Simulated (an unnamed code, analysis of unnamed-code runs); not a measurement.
# The vacancy V_S (site 2) in Li9S3N (Pm-3m) at charge +1

Wanted: the geometry of V_S (site 2) at charge +1 in Li9S3N (Pm-3m), and the states that it brings. We take a cell of 78 host atoms with 1 S taken out.

Program: the unnamed code. Level of theory: plane-wave PAW DFT, LDA; relaxation and single points of a defect supercell at fixed charge in a uniform background. Results are calculated unless marked as measured.

### Step 1. Set-up

The cell holds 77 atoms: 54 Li, 17 S and 6 N. Its edges and angles: a = 12.001 Å, b = 7.590 Å, c = 10.734 Å, α = 90.0°, β = 90.0°, γ = 108.4°. It derives from Li9S3N (space group Pm-3m). Nearest the centre at fractional (0.667, 0.833, 0.500): Li9 at 2.44 Å, Li57 at 2.44 Å, Li54 at 2.44 Å, Li3 at 2.44 Å, Li24 at 2.44 Å, Li51 at 2.44 Å, Li44 at 2.44 Å, Li26 at 2.44 Å. The cell carries charge +1.

Structure file:

```xyz
77
Lattice="10.7343 5.3671 0.0000 -5.3671 5.3671 0.0000 0.0000 0.0000 10.7343" Properties=species:S:1:pos:R:3 pbc="T T T"
Li   -1.1651    1.1651    4.2020
Li   -1.1651    6.5323    4.2020
Li    4.2020    6.5323    4.2020
Li    1.1651    1.1651    1.1651
Li    1.1651    6.5323    1.1651
Li    6.5323    6.5323    1.1651
Li   -1.1651    4.2020    4.2020
Li    4.2020    4.2020    4.2020
Li    4.2020    9.5692    4.2020
Li   -4.2020    4.2020    1.1651
Li    1.1651    4.2020    1.1651
Li    6.5323    4.2020    1.1651
Li   -1.1651    1.1651    1.1651
Li   -1.1651    6.5323    1.1651
Li    4.2020    6.5323    1.1651
Li   -1.1651    4.2020    1.1651
Li    4.2020    4.2020    1.1651
Li    4.2020    9.5692    1.1651
Li   -2.6836    2.6836    2.6836
Li    2.6836    2.6836    2.6836
Li    2.6836    8.0507    2.6836
Li   -4.2020    4.2020    4.2020
Li    1.1651    4.2020    4.2020
Li    6.5323    4.2020    4.2020
Li    1.1651    1.1651    4.2020
Li    1.1651    6.5323    4.2020
Li    6.5323    6.5323    4.2020
S    -2.6836    2.6836    0.0000
S     2.6836    2.6836    0.0000
S     2.6836    8.0507    0.0000
S     0.0000    2.6836    2.6836
S     5.3671    2.6836    2.6836
S     5.3671    8.0507    2.6836
S    -2.6836    5.3671    2.6836
S     2.6836    5.3671    2.6836
S     8.0507    5.3671    2.6836
N     0.0000    0.0000    0.0000
N     0.0000    5.3671    0.0000
N     5.3671    5.3671    0.0000
Li   -1.1651    1.1651    9.5692
Li   -1.1651    6.5323    9.5692
Li    4.2020    6.5323    9.5692
Li    1.1651    1.1651    6.5323
Li    1.1651    6.5323    6.5323
Li    6.5323    6.5323    6.5323
Li   -1.1651    4.2020    9.5692
Li    4.2020    4.2020    9.5692
Li    4.2020    9.5692    9.5692
Li   -4.2020    4.2020    6.5323
Li    1.1651    4.2020    6.5323
Li    6.5323    4.2020    6.5323
Li   -1.1651    1.1651    6.5323
Li   -1.1651    6.5323    6.5323
Li    4.2020    6.5323    6.5323
Li   -1.1651    4.2020    6.5323
Li    4.2020    4.2020    6.5323
Li    4.2020    9.5692    6.5323
Li   -2.6836    2.6836    8.0507
Li    2.6836    2.6836    8.0507
Li    2.6836    8.0507    8.0507
Li   -4.2020    4.2020    9.5692
Li    1.1651    4.2020    9.5692
Li    6.5323    4.2020    9.5692
Li    1.1651    1.1651    9.5692
Li    1.1651    6.5323    9.5692
Li    6.5323    6.5323    9.5692
S    -2.6836    2.6836    5.3671
S     2.6836    2.6836    5.3671
S     0.0000    2.6836    8.0507
S     5.3671    2.6836    8.0507
S     5.3671    8.0507    8.0507
S    -2.6836    5.3671    8.0507
S     2.6836    5.3671    8.0507
S     8.0507    5.3671    8.0507
N     0.0000    0.0000    5.3671
N     0.0000    5.3671    5.3671
N     5.3671    5.3671    5.3671
```

Screening for the image-charge correction: ε∞ = 4.54, ε0 = 11.18, from a response run on this crystal (DFPT, PBEsol) at that run's own cell.

The cell's shortest repeat is 7.6 Å.

Spin is on, and the cell's moment is fixed at 1 μB.

### Step 2. Geometry, LDA

Random displacements of about 0.03 Å break the site symmetry at the start, so that the relaxation can reach a distorted minimum if there is one. Forces are taken at the zone centre alone. The cell holds 1 electron fewer than the neutral one, with a uniform background that keeps it neutral on the whole. The electron count is odd, so at least one spin is unpaired; this run locks the moment at 1 μB.

qp1_M1.relax_smeared/input.yaml

```yaml
crystal:
  lattice:
    - [10.73428144, 5.36714072, 0.0]
    - [-5.36714072, 5.36714072, 0.0]
    - [0.0, 0.0, 5.36714072]
  atoms:
    - { symbol: Li, position: [0.0, 0.21708368, 0.78291632] }
    - { symbol: Li, position: [0.33333333, 0.88375035, 0.78291632] }
    - { symbol: Li, position: [0.66666667, 0.55041701, 0.78291632] }
    - { symbol: Li, position: [0.14472245, 0.07236123, 0.21708368] }
    - { symbol: Li, position: [0.47805579, 0.73902789, 0.21708368] }
    - { symbol: Li, position: [0.81138912, 0.40569456, 0.21708368] }
    - { symbol: Li, position: [0.18861088, 0.59430544, 0.78291632] }
    - { symbol: Li, position: [0.52194421, 0.26097211, 0.78291632] }
    - { symbol: Li, position: [0.85527755, 0.92763877, 0.78291632] }
    - { symbol: Li, position: [0.0, 0.78291632, 0.21708368] }
    - { symbol: Li, position: [0.33333333, 0.44958299, 0.21708368] }
    - { symbol: Li, position: [0.66666667, 0.11624965, 0.21708368] }
    - { symbol: Li, position: [0.0, 0.21708368, 0.21708368] }
    - { symbol: Li, position: [0.33333333, 0.88375035, 0.21708368] }
    - { symbol: Li, position: [0.66666667, 0.55041701, 0.21708368] }
    - { symbol: Li, position: [0.18861088, 0.59430544, 0.21708368] }
    - { symbol: Li, position: [0.52194421, 0.26097211, 0.21708368] }
    - { symbol: Li, position: [0.85527755, 0.92763877, 0.21708368] }
    - { symbol: Li, position: [0.0, 0.5, 0.5] }
    - { symbol: Li, position: [0.33333333, 0.16666667, 0.5] }
    - { symbol: Li, position: [0.66666667, 0.83333333, 0.5] }
    - { symbol: Li, position: [0.0, 0.78291632, 0.78291632] }
    - { symbol: Li, position: [0.33333333, 0.44958299, 0.78291632] }
    - { symbol: Li, position: [0.66666667, 0.11624965, 0.78291632] }
    - { symbol: Li, position: [0.14472245, 0.07236123, 0.78291632] }
    - { symbol: Li, position: [0.47805579, 0.73902789, 0.78291632] }
    - { symbol: Li, position: [0.81138912, 0.40569456, 0.78291632] }
    - { symbol: S, position: [0.0, 0.5, 0.0] }
    - { symbol: S, position: [0.33333333, 0.16666667, 0.0] }
    - { symbol: S, position: [0.66666667, 0.83333333, 0.0] }
    - { symbol: S, position: [0.16666667, 0.33333333, 0.5] }
    - { symbol: S, position: [0.5, 0.0, 0.5] }
    - { symbol: S, position: [0.83333333, 0.66666667, 0.5] }
    - { symbol: S, position: [0.16666667, 0.83333333, 0.5] }
    - { symbol: S, position: [0.5, 0.5, 0.5] }
    - { symbol: S, position: [0.83333333, 0.16666667, 0.5] }
    - { symbol: "N", position: [0.0, 0.0, 0.0] }
    - { symbol: "N", position: [0.33333333, 0.66666667, 0.0] }
    - { symbol: "N", position: [0.66666667, 0.33333333, 0.0] }
  supercell: [1, 1, 2]
  defects: [{ vacancy: 68 }]
total_charge: 1
basis:
  ecutwfc: 420
  xc_grid: 2
hamiltonian:
  xc: lda
kpoints:
  mp_grid: { grid: [1, 1, 1] }
magnetization:
  spin_polarized: true
  initial_magnetization: 1
  spin_locking: { lock_magnetization: hard }
scf:
  occupations: { method: fermi_dirac, width: 0.01 }
  max_iter: 100
output:
  forces: true
  charged_corrections: { epsilon: 4.54, static_epsilon: 11.18 }
relax:
  f_tol: 0.01
  max_steps: 80
  random_displacement: { amplitude: 0.03, seed: 7 }
checkpoint:
  write: "../qp1_M1.relax_smeared.run"
  compress: false
  write_wavefunctions: true
  write_every: 100000
```

Command:

```bash
dft run input.yaml --threads 4 --pin off --max-ram 7536MiB --backend cpu --events-out ev --progress --plain --runs-dir out
```

Numbers of over 12 decimals in the logs are rounded to 6 here.

What it wrote:

```text
[... repeated set-up lines and file paths are left out, and long positions are rounded to six places ...]
Engine: dft, x86_64-unknown-linux-gnu
Pseudopotentials: kind: paw
Pseudopotential: Li, paw, valence charge 3, recommended cutoff 420 eV (normal), Li.paw
Pseudopotential: S, paw, valence charge 6, recommended cutoff 420 eV (normal), S.paw
Pseudopotential: N, paw, valence charge 5, recommended cutoff 420 eV (normal), N.paw
Functional definition: SPW92
  exchange = slater_x
  correlation = pw_c
Crystal: 77 atoms, lattice volume = 927.642 Å³
Basis set: ecut = 420 eV, 18037 PW (Γ), exchange–correlation on 162×108×144 points (8 copies of the dense FFT grid, shifted against one another)
Bands: 224, of which v1, the nominal top of the filled ones, is band 147 counted from 1 (146 counted from 0)
Symmetry: 1 space group operations
k-points: 1
Non-local potential: Li, projectors of the file, l = 0: 3, l = 1: 2, l = 2: 1
Non-local potential: S, projectors of the file, l = 0: 2, l = 1: 2, l = 2: 2
Non-local potential: N, projectors of the file, l = 0: 2, l = 1: 2, l = 2: 1
PAW form: soft (Blöchl's): semilocal exchange-correlation on the pseudo side does not see the compensation charge
PAW frozen core: S, regenerated for the run's functional, and the local potential with it (the file was generated under x = pbe(κ = 0.804, μ = 0.219515), c = pbe(β = 0.066725))
PAW frozen core: N, regenerated for the run's functional, and the local potential with it (the file was generated under x = pbe(κ = 0.804, μ = 0.219515), c = pbe(β = 0.066725))
PAW one-centre angular grid: Li, 110 points (default); XC on 64 Gauss nodes
PAW one-centre angular grid: S, 110 points (default); XC on 64 Gauss nodes
PAW one-centre angular grid: N, 110 points (default); XC on 64 Gauss nodes
Initial density: superposition of atomic densities (chi_scale 0.1, normalization cell, long waves kept (reshape's long-wave potential 0.28 eV rms))
Starting moments: Σ|m| = 1 μB on 77 of 77 sites
Initial wavefunctions: pseudopotential atomic-orbital guess
Functional: x = slater, c = lda
SCF iter   1: F=—  HF=-28011.574156 eV  |F-HF|=—  |Δ(HF+E_count)|=         —  Δρ=2.34e-2 (↑2.17e-2 ↓2.34e-2)  dr2=4.19e1  dr2_m=3.92e-2  M=1.000 μB ∫|m|=1.005 μB  β_m=0.30  ethr=3.10e-3  ⟨swp⟩=6.0  Hψ=1906  notcnv=0  defer=120
preconditioner: auto → Resta (q_TF=auto, 2.252 Å⁻¹)  ε∞=3.4  [insulator: Δε(μ)=1.095 eV  Ē_g=10.698 eV  σ=0.010 eV  W_gap=1.00  n_scr=176 (ndim 8)  ℏωp=16.6 eV  f_vac=0.000  D(μ)=0.00/eV (n_scr^D=0)  ε∞_Penn≈3.4]
spin=Collinear: Resta preconditioning applied to the charge; magnetization (m = ρ↑ − ρ↓) channel mixes plain (no charge-response kernel on spin).
SCF iter   2: F=—  HF=-28003.504233 eV  |F-HF|=—  |Δ(HF+E_count)|=    8.07e0  Δρ=1.32e-2 (↑1.19e-2 ↓1.32e-2)  dr2=1.21e1  dr2_m=2.16e-2  M=1.000 μB ∫|m|=1.009 μB  β_m=0.43  ethr=3.10e-3  ⟨swp⟩=2.0  Hψ=714  notcnv=0  defer=140
SCF iter   3: F=—  HF=-28000.322347 eV  |F-HF|=—  |Δ(HF+E_count)|=    3.18e0  Δρ=7.17e-3 (↑6.72e-3 ↓7.17e-3)  dr2=2.60e0  dr2_m=4.74e-3  M=1.000 μB ∫|m|=1.029 μB  β_m=0.63  ethr=3.10e-3  ⟨swp⟩=2.0  Hψ=358  notcnv=0  defer=140
SCF iter   4: F=—  HF=-27999.431982 eV  |F-HF|=—  |Δ(HF+E_count)|=   8.90e-1  Δρ=1.15e-3 (↑1.15e-3 ↓1.12e-3)  dr2=5.82e-2  dr2_m=1.16e-4  M=1.000 μB ∫|m|=1.062 μB  β_m=0.76  ethr=8.88e-4  ⟨swp⟩=2.0  Hψ=678  notcnv=0  defer=142
SCF iter   5: F=—  HF=-27999.435636 eV  |F-HF|=—  |Δ(HF+E_count)|=   3.65e-3  Δρ=8.27e-4 (↑7.70e-4 ↓8.27e-4)  dr2=2.97e-2  dr2_m=2.52e-5  M=1.000 μB ∫|m|=1.064 μB  β_m=0.66  ethr=1.99e-5  ⟨swp⟩=2.0  Hψ=470  notcnv=0  defer=142
SCF iter   6: F=—  HF=-27999.431499 eV  |F-HF|=—  |Δ(HF+E_count)|=   4.14e-3  Δρ=2.78e-4 (↑2.78e-4 ↓2.67e-4)  dr2=3.54e-3  dr2_m=4.06e-6  M=1.000 μB ∫|m|=1.066 μB  β_m=0.65  ethr=1.01e-5  ⟨swp⟩=2.5  Hψ=471  notcnv=0  defer=142
SCF iter   7: F=—  HF=-27999.431247 eV  |F-HF|=—  |Δ(HF+E_count)|=   2.52e-4  Δρ=5.57e-5 (↑5.57e-5 ↓5.40e-5)  dr2=1.57e-4  dr2_m=2.07e-7  M=1.000 μB ∫|m|=1.065 μB  β_m=0.80  ethr=1.21e-6  ⟨swp⟩=2.0  Hψ=680  notcnv=0  defer=142
SCF iter   8: F=—  HF=-27999.431219 eV  |F-HF|=—  |Δ(HF+E_count)|=   2.82e-5  Δρ=2.50e-5 (↑2.37e-5 ↓2.50e-5)  dr2=3.97e-5  dr2_m=4.59e-8  M=1.000 μB ∫|m|=1.065 μB  β_m=0.74  ethr=5.37e-8  ⟨swp⟩=2.0  Hψ=457  notcnv=0  defer=142
SCF iter   9: F=—  HF=-27999.431214 eV  |F-HF|=—  |Δ(HF+E_count)|=   4.29e-6  Δρ=1.26e-5 (↑1.15e-5 ↓1.26e-5)  dr2=9.87e-6  dr2_m=1.26e-8  M=1.000 μB ∫|m|=1.065 μB  β_m=0.63  ethr=1.35e-8  ⟨swp⟩=2.0  Hψ=457  notcnv=0  defer=142
SCF iter  10: F=-27999.431212 eV  HF=-27999.431212 eV  |F-HF|=2.98e-7  |Δ(HF+E_count)|=   1.94e-6  Δρ=2.67e-6 (↑2.46e-6 ↓2.67e-6)  dr2=4.59e-7  dr2_m=1.45e-9  M=1.000 μB ∫|m|=1.065 μB  ethr=8.53e-10  ⟨swp⟩=3.0  Hψ=898  notcnv=0
SCF 1 converged in 10 iterations: F = -27999.431212 eV  dr2 = 4.59e-7
  greatest PAW one-centre occupation: 1.000 electrons in one spin orbital (limit 2), on the Li atom at site 15 (counted from 0), in its partial waves of l = 0
relax step   1: F+E_penalty+E_count = -27999.43121205 eV  Δ(F+E_penalty+E_count) = +0.000e0 eV  max|allowed force component| = 6.662e-1 eV/Å  Δτ_max = 0.0000 Å  (10 SCF iters, dr2 threshold 2.50e-6 eV, accepted)
[... the SCF cycles and remarks between the steps are left out from here to the last step ...]
relax step   2: F+E_penalty+E_count = -27999.97140063 eV  Δ(F+E_penalty+E_count) = -5.402e-1 eV  max|allowed force component| = 2.590e-1 eV/Å  Δτ_max = 0.1951 Å  (7 SCF iters, dr2 threshold 2.77e-5 eV, accepted)
relax step   3: F+E_penalty+E_count = -28000.03883396 eV  Δ(F+E_penalty+E_count) = -6.743e-2 eV  max|allowed force component| = 1.004e-1 eV/Å  Δτ_max = 0.0445 Å  (6 SCF iters, dr2 threshold 4.19e-6 eV, accepted)
relax step   4: F+E_penalty+E_count = -28000.01569266 eV  Δ(F+E_penalty+E_count) = +2.314e-2 eV  max|allowed force component| = 1.309e-1 eV/Å  Δτ_max = 0.0402 Å  (7 SCF iters, dr2 threshold 1.52e-6 eV, rejected (line search))
relax step   5: F+E_penalty+E_count = -28000.05067402 eV  Δ(F+E_penalty+E_count) = -1.184e-2 eV  max|allowed force component| = 2.586e-2 eV/Å  Δτ_max = 0.0162 Å  (7 SCF iters, accepted)
relax step   6: F+E_penalty+E_count = -28000.05120143 eV  Δ(F+E_penalty+E_count) = -5.274e-4 eV  max|allowed force component| = 1.535e-2 eV/Å  Δτ_max = 0.0207 Å  (7 SCF iters, accepted)
SCF iter   1: F=—  HF=-28000.052089 eV  |F-HF|=—  |Δ(HF+E_count)|=         —  Δρ=1.15e-4 (↑1.00e-4 ↓1.15e-4)  dr2=4.85e-4  dr2_m=1.26e-6  M=1.000 μB ∫|m|=1.066 μB  β_m=0.30  ethr=1.23e-6  ⟨swp⟩=5.0  Hψ=1244  notcnv=0  defer=94
SCF iter   2: F=—  HF=-28000.051994 eV  |F-HF|=—  |Δ(HF+E_count)|=   9.49e-5  Δρ=7.45e-5 (↑6.22e-5 ↓7.45e-5)  dr2=1.72e-4  dr2_m=6.49e-7  M=1.000 μB ∫|m|=1.066 μB  β_m=0.47  ethr=1.65e-7  ⟨swp⟩=2.0  Hψ=638  notcnv=0  defer=95
SCF iter   3: F=—  HF=-28000.051965 eV  |F-HF|=—  |Δ(HF+E_count)|=   2.99e-5  Δρ=3.01e-5 (↑2.61e-5 ↓3.01e-5)  dr2=3.52e-5  dr2_m=8.51e-8  M=1.000 μB ∫|m|=1.066 μB  β_m=0.52  ethr=5.86e-8  ⟨swp⟩=2.5  Hψ=499  notcnv=0  defer=95
SCF iter   4: F=—  HF=-28000.051902 eV  |F-HF|=—  |Δ(HF+E_count)|=   6.30e-5  Δρ=5.13e-6 (↑5.12e-6 ↓5.13e-6)  dr2=1.20e-6  dr2_m=1.05e-9  M=1.000 μB ∫|m|=1.066 μB  β_m=0.68  ethr=1.20e-8  ⟨swp⟩=2.0  Hψ=532  notcnv=0  defer=95
SCF iter   5: F=—  HF=-28000.051901 eV  |F-HF|=—  |Δ(HF+E_count)|=   1.15e-7  Δρ=2.63e-6 (↑2.53e-6 ↓2.63e-6)  dr2=2.46e-7  dr2_m=2.61e-10  M=1.000 μB ∫|m|=1.066 μB  β_m=0.65  ethr=4.11e-10  ⟨swp⟩=2.0  Hψ=452  notcnv=0  defer=95
SCF iter   6: F=-28000.051901 eV  HF=-28000.051901 eV  |F-HF|=1.98e-8  |Δ(HF+E_count)|=   2.32e-8  Δρ=1.14e-6 (↑1.10e-6 ↓1.14e-6)  dr2=4.12e-8  dr2_m=8.53e-11  M=1.000 μB ∫|m|=1.066 μB  ethr=3.41e-11  ⟨swp⟩=3.0  Hψ=900  notcnv=0
SCF 7 converged in 6 iterations: F = -28000.051901 eV  dr2 = 4.12e-8
relax step   7: F+E_penalty+E_count = -28000.05190145 eV  Δ(F+E_penalty+E_count) = -7.000e-4 eV  max|allowed force component| = 3.181e-3 eV/Å  Δτ_max = 0.0074 Å  (6 SCF iters, accepted)
NSCF: frozen V_eff on 1 k-points
the band table was solved once a step of the walk had ended and its energy, with any forces and stress, was formed, with the checks that follow a solve (1865 applications of the Hamiltonian). They found nothing against the state; [...]
SCF converged after 6 iterations
Stability checked in part: among states of this total moment the steps that led to this state did not find it unstable. No probe was made; neither looks for a lower state of another moment (fixed_total_moment; see scf.lower_state_search)
Magnetization: 1.0000 μB (147.0000 up, 146.0000 down)
Absolute magnetization: 1.0662 μB (∫|ρ↑−ρ↓|, with the PAW one-centre terms)
Spin contamination: 0.0023 ħ² per cell (⟨S²⟩ above its minimum at these occupations)
Per-site moments (μB) at R_I (Å): [(0.000303261, 0.837059), (0.000303834, 0.837164), (0.00993839, 0.819786), [... 74 left out ...]
Free energy (F): -28000.051901 eV
Harris-Foulkes:  -28000.051901 eV  (|F-HF|=1.98e-8)
Internal energy: -28000.051901 eV  (E = F + TS)
E sigma→0 (E₀):  -28000.051901 eV
Fermi energy:    4.731659 (↑ 5.295265, ↓ 4.352979) eV
--- Per-component energies (eV) ---
  E_band       = -4399.380639
  E_kinetic    = 3868.252933
  E_local      = -9736.970538  (includes V_loc(G=0)·N_el)
  E_nonlocal   = -1000.568613
  E_hartree    = 3027.637894
  E_xc         = -2609.768287
  E_vxc        = -2751.673951  (∫ρ·V_xc dr)
  E_paw        = -11379.536750  (= ΣΔE_a)
  E_vpaw       = -833.696313  (= ΣTr[D̂ρ^β])
  E_aug_tail   = 0.001843  (compensation charges beyond the density's cutoff)
  E_ewald      = -10172.185006
  E_core_change = 3.084622  (= ΣΔE_core)
  E_smearing   = -0.000000  (= −TS)
  E_closure    = -0.000000  (closes the sum)
  E_deformation_potential = 14.492804  (in the stress; not in F)
  Σ components = -28000.051901   (vs F -28000.051901, Δ=0.00e0)
--- Forces (eV/Å), atoms counted from 1 ---
  atom   1  Li     0.00051891    -0.00196554    -0.00026879
  atom   2  Li     0.00071499     0.00008109     0.00008138
  atom   3  Li    -0.00014580     0.00054383    -0.00202916
  [... 5 atoms left out ...]
  atom   9  Li    -0.00046879     0.00005830    -0.00148571
  [... 11 atoms left out ...]
  atom  21  Li    -0.00117800    -0.00080569    -0.00100163
  [... 2 atoms left out ...]
  atom  24  Li     0.00030564    -0.00034101    -0.00290578
  [... 1 atom left out ...]
  atom  26  Li    -0.00013052     0.00067973    -0.00059189
  [... 17 atoms left out ...]
  atom  44  Li     0.00000215    -0.00094299    -0.00138548
  [... 6 atoms left out ...]
  atom  51  Li     0.00043476     0.00093112    -0.00114846
  [... 2 atoms left out ...]
  atom  54  Li    -0.00066554     0.00062586     0.00079919
  [... 2 atoms left out ...]
  atom  57  Li     0.00004563    -0.00132216    -0.00055849
  [... 2 atoms left out ...]
  atom  60  Li     0.00090972     0.00018337     0.00151312
  [... 17 atoms left out ...]
  max |Σ_I F_I| component: 3.44e-6 eV/Å
--- Charged-cell corrections in eV (Makov–Payne, q = +1.000 e, ε = 11.180) ---
  F (periodic)     = -28000.051901  (uncorrected; the corrections below are reported, never added to it)
  E_corr1          = +0.178041  (monopole, q²α_M/2εL)
  F Makov-Payne    = -27999.873860  (F + E_corr1; no measured alignment; for a localised charge, not one spread in a band: unchecked)
  no potential alignment in this run, which stands beside a crystal: run the host's input off dft write-host-input, and read the two finished runs by dft place-levels (neither reads a slab, a wire or a sheet, whose cell leaves a vacuum)
--- Band table (eV) ---
  k-point 0 ↑: bands = ["-41.1200", "-41.1184", "-41.1008", "-41.1005", [... 216 left out ...] "11.7265", "11.8650", "12.0412", "12.0752"]
  k-point 0 ↓: bands = ["-41.1094", "-41.1079", "-41.0987", "-41.0985", [... 216 left out ...] "11.7977", "12.0533", "12.0846", "12.1071"]
--- Relaxed structure (7 steps of the walk, 6 accepted, 0 SCFs on fresh bases) ---
  F+E_penalty+E_count = -28000.05190145 eV   max|allowed force component| = 3.181e-3 eV/Å
  atoms:
    - { symbol: Li, position: [0.001429, 0.221196, 0.393364] }
    - { symbol: Li, position: [0.331964, 0.886383, 0.393260] }
    - { symbol: Li, position: [0.666499, 0.537222, 0.384114] }
    [... 5 atoms left out ...]
    - { symbol: Li, position: [0.864019, 0.931894, 0.383551] }
    [... 11 atoms left out ...]
    - { symbol: Li, position: [0.666767, 0.833187, 0.233244] }
    [... 2 atoms left out ...]
    - { symbol: Li, position: [0.666759, 0.128877, 0.384186] }
    [... 1 atom left out ...]
    - { symbol: Li, position: [0.469244, 0.734201, 0.383482] }
    [... 17 atoms left out ...]
    - { symbol: Li, position: [0.469258, 0.734554, 0.616533] }
    [... 6 atoms left out ...]
    - { symbol: Li, position: [0.666469, 0.128962, 0.616076] }
    [... 2 atoms left out ...]
    - { symbol: Li, position: [0.666804, 0.537226, 0.615987] }
    [... 2 atoms left out ...]
    - { symbol: Li, position: [0.864089, 0.931709, 0.616574] }
    [... 2 atoms left out ...]
    - { symbol: Li, position: [0.666627, 0.833010, 0.766685] }
    [... 17 atoms left out ...]
```

Wall time 41 s (4 threads of Intel Xeon 6975P-C (Granite Rapids), shared host); peak memory 1.5 GiB; 2.4 min of CPU time.

Step by step:

```
step  energy less that of the first step (eV)  largest force component (eV/Å)
   1                                   0.0000                          0.6662
   2                                  -0.5402                          0.2590
   3                                  -0.6076                          0.1004
   4                                  -0.5845                          0.1309
   5                                  -0.6195                          0.0259
   6                                  -0.6200                          0.0154
   7                                  -0.6207                          0.0032
```

Relaxation step 4 was tried and not accepted.

The atoms that moved most (Å, from the sites as typed, ahead of the random displacement):

```
atom      dx      dy      dz  length
Li21   0.001   0.001  -0.180   0.180
Li60   0.000   0.000   0.179   0.179
Li57   0.072   0.071   0.086   0.133
Li44  -0.072  -0.070   0.086   0.132
Li26  -0.070  -0.072  -0.085   0.132
 Li9   0.070   0.071  -0.085   0.131
Li51  -0.071   0.069   0.081   0.128
Li54   0.071  -0.069   0.080   0.127
```

The largest force component ends at 0.0032 eV/Å, within the tolerance of 0.01 eV/Å. The energy fell by 0.62 eV, counted from the randomly displaced start.

Neighbours of the ideal centre at the end:

```
atom  distance (Å)
Li24         2.564
Li51         2.567
 Li3         2.568
Li54         2.570
 Li9         2.571
Li44         2.572
Li26         2.572
Li57         2.573
```

[end of part 1 of 2]

[Logs are printed without paths, hosts, clocks, repeated set-up lines and the standing remarks that a program may print on its own settings, such as how far it seeks lower states.]

[Hosts, paths, dates, database ids (printed as entryN), source tags and the programs' standing remarks are cut or masked in the printed files.]

[A defect's name tells the site on which it was built; relaxed atoms can leave that site.]

[For some hosts the program warned that the k-mesh of the response run may be too coarse for force constants and the static dielectric constant; such warnings are not shown here.]
